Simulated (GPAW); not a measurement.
An input for GPAW 26.7.0 (Al2O3 (Corundum)):

```python
import json
import numpy as np
from gpaw.mpi import world
from gpaw import GPAW

calc = GPAW('gs.gpw').fixed_density(kpts={'size': (4, 4, 4), 'gamma': True},
    parallel={'domain': 1, 'band': 1},
    txt='nscf.txt')
calc.diagonalize_full_hamiltonian(nbands=203)
calc.write('full.gpw', mode='all')
res = {}
kpts = calc.get_ibz_k_points()
res['kpts'] = kpts
res['eigenvalues'] = [calc.get_eigenvalues(kpt=k) for k in range(len(kpts))]
res['n_electrons'] = calc.get_number_of_electrons()

if world.rank == 0:
    with open('result.json', 'w') as f:
        json.dump(res, f, default=lambda x: x.tolist())
```

```sh
mpirun -n 8 gpaw python run.py
```

The stored states that it reads are on a 4×4×4 mesh. The structure is trigonal, space group R-3c (No. 167). Conventional cell: a = 4.760 Å, b = 4.760 Å, c = 12.996 Å, α = 90.00°, β = 90.00°, γ = 120.00°. Nearest to Al lie 6 O at 1.85 to 1.97 Å. Nearest to O lie 4 Al at 1.85 to 1.97 Å. Farther neighbours and most contacts between anions are not listed.

Estimate wall time and host memory on 8 MPI ranks of Arm Neoverse V2, shared host.

It took 54 s; on shared hardware allow 27 s to 1.8 min. Peak host memory was 6.2 GiB.

[Paths, hosts, dates, memory and timing lines, banners, echoed tables and standing remarks are left out of the program output.]

[Logs are printed without paths, hosts, clocks, repeated set-up lines and the standing remarks that a program may print on its own settings, such as how far it seeks lower states.]

[Runs of the session that timed out or met a known fault of the program may be left out.]

[Hosts, paths, dates, database ids (printed as entryN), source tags and the programs' standing remarks are cut or masked in the printed files.]
